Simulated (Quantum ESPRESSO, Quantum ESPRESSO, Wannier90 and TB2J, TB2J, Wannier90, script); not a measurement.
**GaNi3: a test of exchange couplings that could not be completed**

Aim: exchange couplings of GaNi3 from a Wannier model, and a test of them on the energies of other orders.

Main program and level: Quantum ESPRESSO, Wannier90 and TB2J; PBE, plane waves, collinear spins.

This is a report of a sequence of runs, with most program output left out.

## 1. Starting point

The structure is cubic, space group Pm-3m (No. 221). Conventional cell: a = 3.537 Å, b = 3.537 Å, c = 3.537 Å, α = 90.00°, β = 90.00°, γ = 90.00°. Ga has 12 Ni at 2.50 Å nearest. Nearest to Ni lie 8 Ni at 2.50 Å and 4 Ga at 2.50 Å. Farther neighbours are not listed.

The cell is taken from the Materials Project. The cell comes from a database of computed structures and need not be a phase that has been made.

## 2. The magnetic state

Isotropic couplings come from the two spin channels of a collinear state, so this run has no spin–orbit coupling. It also sets the energy scale for the windows.

Starting order: parallel moments.

The input, scf.in:

```
&control
  calculation = 'scf', prefix = 'w', outdir = './tmp', pseudo_dir = './pseudo'
/
&system
  ibrav = 0, nat = 4, ntyp = 2
  ecutwfc = 83
  occupations = 'smearing', smearing = 'fd', degauss = 0.003675
  nbnd = 51
  nspin = 2
  starting_magnetization(2) = 0.083
/
&electrons
  conv_thr = 1e-09, mixing_beta = 0.4, mixing_mode = 'plain', electron_maxstep = 100
/
CELL_PARAMETERS angstrom
 3.53653842 0.00000000 0.00000000
 0.00000000 3.53653842 0.00000000
 0.00000000 0.00000000 3.53653842
ATOMIC_SPECIES
 Ga 1.0 Ga.upf
 Ni 1.0 Ni.upf
ATOMIC_POSITIONS crystal
 Ga 0.00000000 0.00000000 0.00000000
 Ni 0.50000000 0.00000000 0.50000000
 Ni 0.00000000 0.50000000 0.50000000
 Ni 0.50000000 0.50000000 0.00000000
K_POINTS automatic
 6 6 6 0 0 0
```

Launch:

```
OMP_NUM_THREADS=1 mpirun -n 4 pw.x -nk 4 -in scf.in > scf.out
```

Wall time 36 s (4 MPI ranks of Arm Neoverse V1, shared host).

This step gave:

- Fermi energy: 18.58 eV
- magnetization: 0.74 μB
- absolute magnetization: 0.92 μB

Spin moment in the sphere by atom:

| atom | spin moment in the sphere (μB) |
| --- | --- |
| Ga1 | -0.015 |
| Ni2 | 0.272 |
| Ni3 | 0.272 |
| Ni4 | 0.272 |

The largest moment ends at 0.27 μB, far under the largest typed one.

## 3. Non-self-consistent run

This interface needs every point of a uniform mesh, without symmetry, and many empty states for the outer window.

The input, nscf.in:

```
&control
  calculation = 'nscf', prefix = 'w', outdir = './tmp', pseudo_dir = './pseudo', verbosity = 'low'
/
&system
  ibrav = 0, nat = 4, ntyp = 2
  ecutwfc = 83
  occupations = 'smearing', smearing = 'fd', degauss = 0.003675
  nbnd = 81
  nspin = 2
  starting_magnetization(2) = 0.083
  nosym = .true., noinv = .true.
/
&electrons
  conv_thr = 1e-09, mixing_beta = 0.4, mixing_mode = 'plain', electron_maxstep = 100, diago_full_acc = .true.
/
CELL_PARAMETERS angstrom
 3.53653842 0.00000000 0.00000000
 0.00000000 3.53653842 0.00000000
 0.00000000 0.00000000 3.53653842
ATOMIC_SPECIES
 Ga 1.0 Ga.upf
 Ni 1.0 Ni.upf
ATOMIC_POSITIONS crystal
 Ga 0.00000000 0.00000000 0.00000000
 Ni 0.50000000 0.00000000 0.50000000
 Ni 0.00000000 0.50000000 0.50000000
 Ni 0.50000000 0.50000000 0.00000000
K_POINTS crystal
64
 0.0000000000 0.0000000000 0.0000000000 0.01562500
 0.0000000000 0.0000000000 0.2500000000 0.01562500
 0.0000000000 0.0000000000 0.5000000000 0.01562500
 ... (the rest of the uniform mesh)
```

Launch:

```
OMP_NUM_THREADS=1 mpirun -n 4 pw.x -nk 4 -in nscf.in > nscf.out
```

Wall time 2 min (4 MPI ranks); 8 min of CPU time.

## 4. The interface to Wannier90, spin up

Overlaps and projections are written for Wannier90; the same call with spin_component = 'down' serves the other channel.

The input, pw2wan.in:

```
&inputpp
  outdir = './tmp', prefix = 'w', seedname = 'w_up'
  write_mmn = .true., write_amn = .true., spin_component = 'up'
/
```

Launch:

```
OMP_NUM_THREADS=1 mpirun -n 4 pw2wannier90.x -in pw2wan.in > pw2wannier90_up.out
```

The job ended after 26 s (4 MPI ranks; 1.7 min of CPU time).

## 5. Wannier90, spin up

The subspace is chosen for smoothness across the zone with the frozen states kept; with no localisation steps the functions are the projections of the trial orbitals on that subspace.

The input, w_up.win:

```
num_wann = 31
num_bands = 64
exclude_bands = 1-17
dis_win_max = 66.32
dis_froz_max = 21.58
dis_num_iter = 200
dis_conv_tol = 1e-7
dis_mix_ratio = 0.8
num_iter = 0
conv_tol = 1e-6
conv_window = 4
num_print_cycles = 50
guiding_centres = true
write_hr = true
write_xyz = true
begin projections
f=0.000000,0.000000,0.000000:s;p
f=0.500000,0.000000,0.500000:s;p;d
f=0.000000,0.500000,0.500000:s;p;d
f=0.500000,0.500000,0.000000:s;p;d
end projections
begin unit_cell_cart
ang
 3.53653842 0.00000000 0.00000000
 0.00000000 3.53653842 0.00000000
 0.00000000 0.00000000 3.53653842
end unit_cell_cart
begin atoms_frac
Ga 0.00000000 0.00000000 0.00000000
Ni 0.50000000 0.00000000 0.50000000
Ni 0.00000000 0.50000000 0.50000000
Ni 0.50000000 0.50000000 0.00000000
end atoms_frac
mp_grid = 4 4 4
begin kpoints
 0.0000000000 0.0000000000 0.0000000000
 0.0000000000 0.0000000000 0.2500000000
 0.0000000000 0.0000000000 0.5000000000
 ... (the rest of the uniform mesh)
end kpoints
```

Launch:

```
OMP_NUM_THREADS=1 mpirun -n 4 wannier90.x w_up > wannier90_up.out
```

This step gave:

| Quantity | Value |
| --- | --- |
| gauge-invariant spread | 17.36 Å² |
| diagonal spread | 0 Å² |
| off-diagonal spread | 14.41 Å² |
| total spread | 31.77 Å² |

Interpolated by postw90 (geninterp) along a path through the zone, the model misses the run's bands near the Fermi energy by 14 meV r.m.s. (118 meV at most).

## 6. Wannier90, spin down

w_dn.win is the same file as w_up.win; the overlaps are those of the other spin channel.

Launch:

```
OMP_NUM_THREADS=1 mpirun -n 4 wannier90.x w_dn > wannier90_dn.out
```

Read from the output:

- gauge-invariant spread: 17.43 Å²
- diagonal spread: 0 Å²
- off-diagonal spread: 14.47 Å²
- total spread: 31.90 Å²

Interpolated by postw90 (geninterp) along a path through the zone, the model misses the run's bands near the Fermi energy by 10 meV r.m.s. (82 meV at most).

## 7. Couplings by TB2J

Launch:

```
OMP_NUM_THREADS=1 wann2J.py --posfile POSCAR --efermi 18.5783 --kmesh 7 7 7 --elements Ni --prefix_up w_up --prefix_down w_dn --emin -12.1 --nz 60 --rcut 8 --np 1 --output_path TB2J_results > tb2j.out
```

The first shells as TB2J gives them (meV; mean, least and largest), not tested:

```
 pair  distance (Å)  pairs    mean   least  largest
Ni-Ni         2.501     24   0.762   0.762    0.762
Ni-Ni         3.537     18   0.164  0.0696    0.212
Ni-Ni         4.331     48   0.118   0.117    0.118
Ni-Ni         5.001     36  0.0827  0.0714    0.105
Ni-Ni         5.592     48  0.0111  0.0107   0.0116
```

## 8. Order ferro +++

The input, order.in:

```
&control
  calculation = 'scf', prefix = 'w', outdir = './tmp', pseudo_dir = './pseudo'
/
&system
  ibrav = 0, nat = 4, ntyp = 2
  ecutwfc = 83
  occupations = 'smearing', smearing = 'fd', degauss = 0.003675
  nspin = 2
  starting_magnetization(2) = 0.083
/
&electrons
  conv_thr = 1e-07, mixing_beta = 0.25, mixing_mode = 'local-TF', electron_maxstep = 100
/
CELL_PARAMETERS angstrom
 3.53653842 0.00000000 0.00000000
 0.00000000 3.53653842 0.00000000
 0.00000000 0.00000000 3.53653842
ATOMIC_SPECIES
 Ga 1.0 Ga.upf
 Ni 1.0 Ni.upf
ATOMIC_POSITIONS crystal
 Ga 0.00000000 0.00000000 0.00000000
 Ni 0.50000000 0.00000000 0.50000000
 Ni 0.00000000 0.50000000 0.50000000
 Ni 0.50000000 0.50000000 0.00000000
K_POINTS automatic
 9 9 9 0 0 0
```

Launch:

```
OMP_NUM_THREADS=1 mpirun -n 4 pw.x -nk 4 -in order.in > order.out
```

Run time: 38 s. Hardware: 4 MPI ranks; 2.5 min of CPU time.

The run ends ferromagnetic, with a largest moment of 0.29 μB and 0.001 eV an atom from the first run.

## 9. Order antiferro q=(0,0,1/2) +−−++−

The input, order.in:

```
&control
  calculation = 'scf', prefix = 'w', outdir = './tmp', pseudo_dir = './pseudo'
/
&system
  ibrav = 0, nat = 8, ntyp = 3
  ecutwfc = 83
  occupations = 'smearing', smearing = 'fd', degauss = 0.003675
  nspin = 2
  starting_magnetization(2) = 0.083
  starting_magnetization(3) = -0.083
/
&electrons
  conv_thr = 1e-07, mixing_beta = 0.25, mixing_mode = 'local-TF', electron_maxstep = 100
/
CELL_PARAMETERS angstrom
 3.53653842 0.00000000 0.00000000
 0.00000000 3.53653842 0.00000000
 0.00000000 0.00000000 7.07307685
ATOMIC_SPECIES
 Ga 1.0 Ga.upf
 Ni1 1.0 Ni.upf
 Ni2 1.0 Ni.upf
ATOMIC_POSITIONS crystal
 Ga 0.00000000 0.00000000 0.00000000
 Ga 0.00000000 0.00000000 0.50000000
 Ni1 0.50000000 0.00000000 0.25000000
 Ni2 0.50000000 0.00000000 0.75000000
 Ni2 0.00000000 0.50000000 0.25000000
 Ni1 0.00000000 0.50000000 0.75000000
 Ni1 0.50000000 0.50000000 0.00000000
 Ni2 0.50000000 0.50000000 0.50000000
K_POINTS automatic
 9 9 5 0 0 0
```

Elapsed: 5.4 min, on 4 MPI ranks.

The run ends non-magnetic, with a largest moment of 0.00 μB and 0.006 eV an atom from the first run.

## 10. Order antiferro q=(0,0,1/2) +−+−+−

Changes to order.in since step 9:

```diff
@@ -27,4 +27,4 @@
  Ni2 0.50000000 0.00000000 0.75000000
- Ni2 0.00000000 0.50000000 0.25000000
- Ni1 0.00000000 0.50000000 0.75000000
+ Ni1 0.00000000 0.50000000 0.25000000
+ Ni2 0.00000000 0.50000000 0.75000000
  Ni1 0.50000000 0.50000000 0.00000000
```

It took 6.7 min on 4 MPI ranks.

The run ends non-magnetic, with a largest moment of 0.00 μB and 0.006 eV an atom from the first run.

## 11. Outcome

```
test of the couplings : not completed
```

In words: Fewer than two orders converged with their typed signs and full moments, so there is no difference of energies to predict.

[Logs and program files are shortened in this print: banners, set-up blocks, solver, clock and traceback lines can be left out without a mark of their own.]

[Logs are printed without paths, hosts, clocks, repeated set-up lines and the standing remarks that a program may print on its own settings, such as how far it seeks lower states.]

[Hosts, paths, dates, database ids (printed as entryN), source tags and the programs' standing remarks are cut or masked in the printed files.]

[Where a cell is said to come from a database of computed structures, the database is the Materials Project.]

[Lattice constants of own cells that a recipe calls measured were typed without a cited source.]

[This study's Quantum ESPRESSO runs used version 7.5.]
